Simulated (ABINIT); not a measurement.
**How the form of the self-energy moves the gap of LuBi2O4Cl (P4/mmm)**

Wanted: the gap of LuBi2O4Cl (P4/mmm) under several approximations, with cost.

Calculated with ABINIT 10.8.3; PBEsol and many-body steps on it, plane waves.

This is a report of a sequence of runs, with most program output left out.

## (1) The starting structure

The structure is tetragonal, space group P4/mmm (No. 123). Conventional cell: a = 3.823 Å, b = 3.823 Å, c = 8.856 Å, α = 90.00°, β = 90.00°, γ = 90.00°. Lu has 8 O at 2.34 Å nearest. Nearest to Bi lie 4 O at 2.23 Å. Cl has 8 Bi at 3.33 Å nearest. O has 2 Bi at 2.23 Å and 2 Lu at 2.34 Å nearest. Farther neighbours and most contacts between anions are not listed.

The cell and positions come from the Crystallography Open Database and are kept as given unless a step says otherwise. Spin-orbit coupling is left out unless a step names it.

## (2) Empty states on the mesh, 4×4×2 mesh, 235 bands

This step: ABINIT 10.8.3; DFT, PBEsol, plane waves, norm-conserving pseudopotentials.

The sums over transitions need many empty states on a uniform mesh; this step solves for them.

File run.abi:

```
acell 3*1.0 Angstrom
rprim 
  3.823200000000 0.000000000000 0.000000000000
  0.000000000000 3.823200000000 0.000000000000
  0.000000000000 0.000000000000 8.856000000000
ntypat 4
znucl 71 83 17 8
natom 8
typat 1 2 2 3 4 4 4 4
xred 
  0.000000000000 0.000000000000 0.000000000000
  0.500000000000 0.500000000000 0.719300000000
  0.500000000000 0.500000000000 0.280700000000
  0.000000000000 0.000000000000 0.500000000000
  0.500000000000 0.000000000000 0.848000000000
  0.000000000000 0.500000000000 0.848000000000
  0.500000000000 0.000000000000 0.152000000000
  0.000000000000 0.500000000000 0.152000000000
pp_dirpath "pseudos"
pseudos "Lu.upf, Bi.upf, Cl.upf, O.upf"
ecut 46
ngkpt 4 4 2
nshiftk 1
shiftk 0 0 0
kptopt 1
chksymbreak 0
iscf -2
irdden 1
istwfk *1
nband 235
nbdbuf 20
tolwfr 1e-09
nstep 60
prtvol 0
indata_prefix "in"
outdata_prefix "out"
tmpdata_prefix "tmp"
```

Run with:

```console
OMP_NUM_THREADS=1 mpirun -n 8 abinit run.abi > log
```

The job ended after 10 min (8 MPI ranks of Arm Neoverse N1, shared host; peak memory 1.3 GiB).

Numbers from this step:

| Quantity | Value |
| --- | --- |
| gap | 1.089 eV |
| k of the valence top | 0.5, 0.5, 0 |
| k of the conduction bottom | 0, 0, 0 |
| least direct gap | 1.474 eV |
| k points computed | 12 |
| lowest point of the top converged band, above the valence top | 62.1187 eV |

On this mesh the gap is 1.089 eV.

The density comes from a self-consistent run that is not shown.

## (3) Screening, 4×4×2 mesh, 113 bands, screening to 98 eV

The RPA dielectric matrix is built and inverted for each q.

This step: RPA screening on PBEsol, plane waves, norm-conserving pseudopotentials.

run.abi: that of step 2 with these lines changed.

```diff
@@ -26,10 +26,11 @@
 chksymbreak 0
-iscf -2
-irdden 1
 istwfk *1
-nband 235
-nbdbuf 20
-tolwfr 1e-09
-nstep 60
-prtvol 0
+occopt 1
+irdwfk 1
+optdriver 3
+nband 113
+ecuteps 3.6
+inclvkb 2
+awtr 1
+symchi 1
 indata_prefix "in"
```

Wall time 5.2 min (8 MPI ranks); peak memory 7.9 GiB; 41 min of CPU time.

Numbers from this step:

- ε∞ with local fields, on this mesh, along the program's q direction: 5.921
- the same without local fields: 6.658
- plasma frequency: 30.27 eV
- plane waves in the screening matrix: 267

Local fields lower ε∞ by 11 %. On a Γ-centred mesh this coarse the value itself is usually too large, while a short band sum pulls it down.

## (4) G0W0, Godby-Needs plasmon pole

The self-energy is evaluated for the states that the input lists, and the levels follow from it, in one-shot runs by the linearised quasiparticle equation.

This step: G0W0 on PBEsol, plane waves, norm-conserving pseudopotentials.

run.abi: that of step 3 with these lines changed.

```diff
@@ -29,8 +29,17 @@
 irdwfk 1
-optdriver 3
+optdriver 4
 nband 113
+gwcalctyp 0
+ecutsigx 46
+symsigma 1
+nkptgw 2
+kptgw 
+  0.5000000000 0.5000000000 0.0000000000
+  0.0000000000 0.0000000000 0.0000000000
+bdgw 
+  42 45
+  41 45
 ecuteps 3.6
-inclvkb 2
-awtr 1
-symchi 1
+irdscr 1
+ppmodel 1
 indata_prefix "in"
```

Run time: 28 s. Hardware: 8 MPI ranks; peak memory 4 GiB.

Numbers from this step:

- G0W0 gap on the points computed: 0.9560 eV
- starting gap on the mesh: 1.089 eV
- k of the valence top: 0.5, 0.5, 0
- k of the conduction bottom: 0, 0, 0
- Z at the valence top: 0.778
- Z at the conduction bottom: 0.843
- least direct G0W0 gap on the computed points: 1.641 eV

The gap on the mesh goes from 1.09 eV to 0.96 eV, a correction of −0.13 eV.

## (5) G0W0, von der Linden-Horsch plasmon pole

run.abi: that of step 4 with these lines changed.

```diff
@@ -43,3 +43,3 @@
 irdscr 1
-ppmodel 1
+ppmodel 3
 indata_prefix "in"
```

The job ended after 22 s (8 MPI ranks; peak memory 3.8 GiB).

Numbers from this step:

```yaml
g0w0_gap_on_the_points_computed: 0.6990 eV
starting_gap_on_the_mesh: 1.089 eV
k_of_the_valence_top: 0.5, 0.5, 0
k_of_the_conduction_bottom: 0, 0, 0
z_at_the_valence_top: 0.858
z_at_the_conduction_bottom: 0.898
least_direct_g0w0_gap_on_the_computed_points: 1.481 eV
```

Against G0W0 in ABINIT (4×4×2 mesh, 113 bands, screening to 98 eV, Godby-Needs plasmon pole), the gap moves by −0.257 eV.

## (6) G0W0, Hybertsen-Louie plasmon pole

run.abi: that of step 5 with these lines changed.

```diff
@@ -43,3 +43,3 @@
 irdscr 1
-ppmodel 3
+ppmodel 2
 indata_prefix "in"
```

Run time: 27 s. Hardware: 8 MPI ranks; peak memory 3.9 GiB.

This step gave:

```yaml
g0w0_gap_on_the_points_computed: 1.022 eV
starting_gap_on_the_mesh: 1.089 eV
k_of_the_valence_top: 0.5, 0.5, 0
k_of_the_conduction_bottom: 0, 0, 0
least_direct_g0w0_gap_on_the_computed_points: 1.663 eV
```

Against G0W0 in ABINIT (4×4×2 mesh, 113 bands, screening to 98 eV, Godby-Needs plasmon pole), the gap moves by +0.066 eV.

## (7) One-shot Hartree-Fock

This step: one-shot Hartree-Fock on PBEsol, plane waves, norm-conserving pseudopotentials.

run.abi: that of step 6 with these lines changed.

```diff
@@ -30,4 +30,4 @@
 optdriver 4
-nband 113
-gwcalctyp 0
+nband 47
+gwcalctyp 5
 ecutsigx 46
@@ -41,5 +41,4 @@
   41 45
-ecuteps 3.6
-irdscr 1
-ppmodel 2
+ixc_sigma 40
+fftgw 31
 indata_prefix "in"
```

Wall time 15 s (8 MPI ranks); peak memory 3.3 GiB; 2 min of CPU time.

This step gave:

- quasiparticle gap on the points computed: 8.238 eV
- starting gap on the mesh: 1.089 eV
- k of the valence top: 0, 0, 0
- k of the conduction bottom: 0, 0, 0
- least direct quasiparticle gap on the computed points: 8.238 eV

Against G0W0 in ABINIT (4×4×2 mesh, 113 bands, screening to 98 eV, Godby-Needs plasmon pole), the gap moves by +7.282 eV.

## (8) Screening, 4×4×2 mesh, 113 bands, screening to 98 eV

This step: RPA screening on PBEsol, plane waves, norm-conserving pseudopotentials.

run.abi: that of step 7 with these lines changed.

```diff
@@ -29,16 +29,14 @@
 irdwfk 1
-optdriver 4
-nband 47
-gwcalctyp 5
-ecutsigx 46
-symsigma 1
-nkptgw 2
-kptgw 
-  0.5000000000 0.5000000000 0.0000000000
-  0.0000000000 0.0000000000 0.0000000000
-bdgw 
-  42 45
-  41 45
-ixc_sigma 40
-fftgw 31
+optdriver 3
+nband 113
+ecuteps 3.6
+inclvkb 2
+awtr 1
+symchi 1
+gwcalctyp 2
+nfreqre 16
+freqremax 40 eV
+nfreqim 8
+spmeth 1
+nomegasf 120
 indata_prefix "in"
```

Wall time 6.1 min (8 MPI ranks); peak memory 8.7 GiB.

Numbers from this step:

```
ε∞ with local fields, on this mesh, along the program's q direction : 5.968
the same without local fields                                       : 6.710
plasma frequency                                                    : 30.27 eV
plane waves in the screening matrix                                 : 267
```

## (9) G0W0, contour deformation

This step: G0W0 on PBEsol, plane waves, norm-conserving pseudopotentials.

run.abi: that of step 8 with these lines changed.

```diff
@@ -29,14 +29,16 @@
 irdwfk 1
-optdriver 3
+optdriver 4
 nband 113
+gwcalctyp 2
+ecutsigx 46
+symsigma 1
+nkptgw 2
+kptgw 
+  0.5000000000 0.5000000000 0.0000000000
+  0.0000000000 0.0000000000 0.0000000000
+bdgw 
+  42 45
+  41 45
 ecuteps 3.6
-inclvkb 2
-awtr 1
-symchi 1
-gwcalctyp 2
-nfreqre 16
-freqremax 40 eV
-nfreqim 8
-spmeth 1
-nomegasf 120
+irdscr 1
 indata_prefix "in"
```

Elapsed: 23 s, on 8 MPI ranks; peak memory 4 GiB; 3.1 min of CPU time.

Numbers from this step:

| Item | Value |
| --- | --- |
| G0W0 gap on the points computed | 1.048 eV |
| starting gap on the mesh | 1.089 eV |
| k of the valence top | 0.5, 0.5, 0 |
| k of the conduction bottom | 0, 0, 0 |
| least direct G0W0 gap on the computed points | 1.709 eV |

Against G0W0 in ABINIT (4×4×2 mesh, 113 bands, screening to 98 eV, Godby-Needs plasmon pole), the gap moves by +0.092 eV.

## (10) The runs together

Times are wall times on 8 MPI ranks of Arm Neoverse N1, shared host, good to a factor of about two. A run's time includes the screening step that it read.

| run | mesh | bands | screening cutoff (eV) | DFT gap (eV) | gap on the mesh (eV) | direct (eV) | ε∞ used | time |
| --- | --- | --- | --- | --- | --- | --- | --- | --- |
| G0W0, Godby-Needs plasmon pole | 4×4×2 | 113 | 98 | 1.089 | 0.956 | 1.641 | 5.92 | 5.6 min |
| G0W0, von der Linden-Horsch plasmon pole | 4×4×2 | 113 | 98 | 1.089 | 0.699 | 1.481 | 5.92 | 5.5 min |
| G0W0, Hybertsen-Louie plasmon pole | 4×4×2 | 113 | 98 | 1.089 | 1.022 | 1.663 | 5.92 | 5.6 min |
| one-shot Hartree-Fock | 4×4×2 | - | - | 1.089 | 8.238 | 8.238 | - | 15 s |
| G0W0, contour deformation | 4×4×2 | 113 | 98 | 1.089 | 1.048 | 1.709 | 5.97 | 6.4 min |

## (11) What came out

```
G0W0, Godby-Needs plasmon pole           : 0.956 eV
G0W0, von der Linden-Horsch plasmon pole : 0.699 eV
G0W0, Hybertsen-Louie plasmon pole       : 1.022 eV
one-shot Hartree-Fock                    : 8.238 eV
G0W0, contour deformation                : 1.048 eV
known limits                             : not at the basis limit; exchange with frozen shells missing; no spin-orbit coupling; coarse k mesh
```

What this shows: G0W0, von der Linden-Horsch plasmon pole: −0.257 eV against G0W0, Godby-Needs plasmon pole. G0W0, Hybertsen-Louie plasmon pole: +0.066 eV against G0W0, Godby-Needs plasmon pole. One-shot Hartree-Fock: +7.282 eV against G0W0, Godby-Needs plasmon pole. G0W0, contour deformation: +0.092 eV against G0W0, Godby-Needs plasmon pole. Bare exchange alone opens the gap to 8.24 eV; against G0W0, correlation takes back 7.28 eV. Bands and cutoff are finite, so the gap is not at the basis limit. The miss can reach some tenths of an eV and take either sign; the mesh is an error of its own. In the G0W0 runs levels were corrected at 2 k points alone, so a gap called «on the mesh» is the least over those, and an edge elsewhere would be missed. The 4×4×2 mesh is coarse for this cell, which bears on the long-range parts of exchange and screening. Where an edge is built on 6p states of lead, bismuth or thallium, scalar-relativistic gaps usually stand too wide, by a few tenths to over one eV. The norm-conserving file of at least one element keeps a d shell over frozen s and p shells of the same row. Exchange with those shells is missing from the self-energy, an error of 0.3 to 0.9 eV in cases checked, whose sign depends on which edge lies on those atoms. The many-body steps are scalar-relativistic: spin-orbit coupling is not in them.

[Paths, hosts, dates, memory and timing lines, banners, echoed tables and standing remarks are left out of the program output.]

[Logs are printed without paths, hosts, clocks, repeated set-up lines and the standing remarks that a program may print on its own settings, such as how far it seeks lower states.]

[Runs of the session that timed out or met a known fault of the program may be left out.]

[Hosts, paths, dates, database ids (printed as entryN), source tags and the programs' standing remarks are cut or masked in the printed files.]

[G0W0 gaps are taken among the corrected bands and points alone; a level outside them can change the order at an edge.]

[Where the unnamed code stands beside ABINIT at settings called matched, ABINIT's density can come from a denser mesh and the files from another edition; pairs whose starting gaps differed by over 0.03 eV were left out, so agreement reads better than it is.]
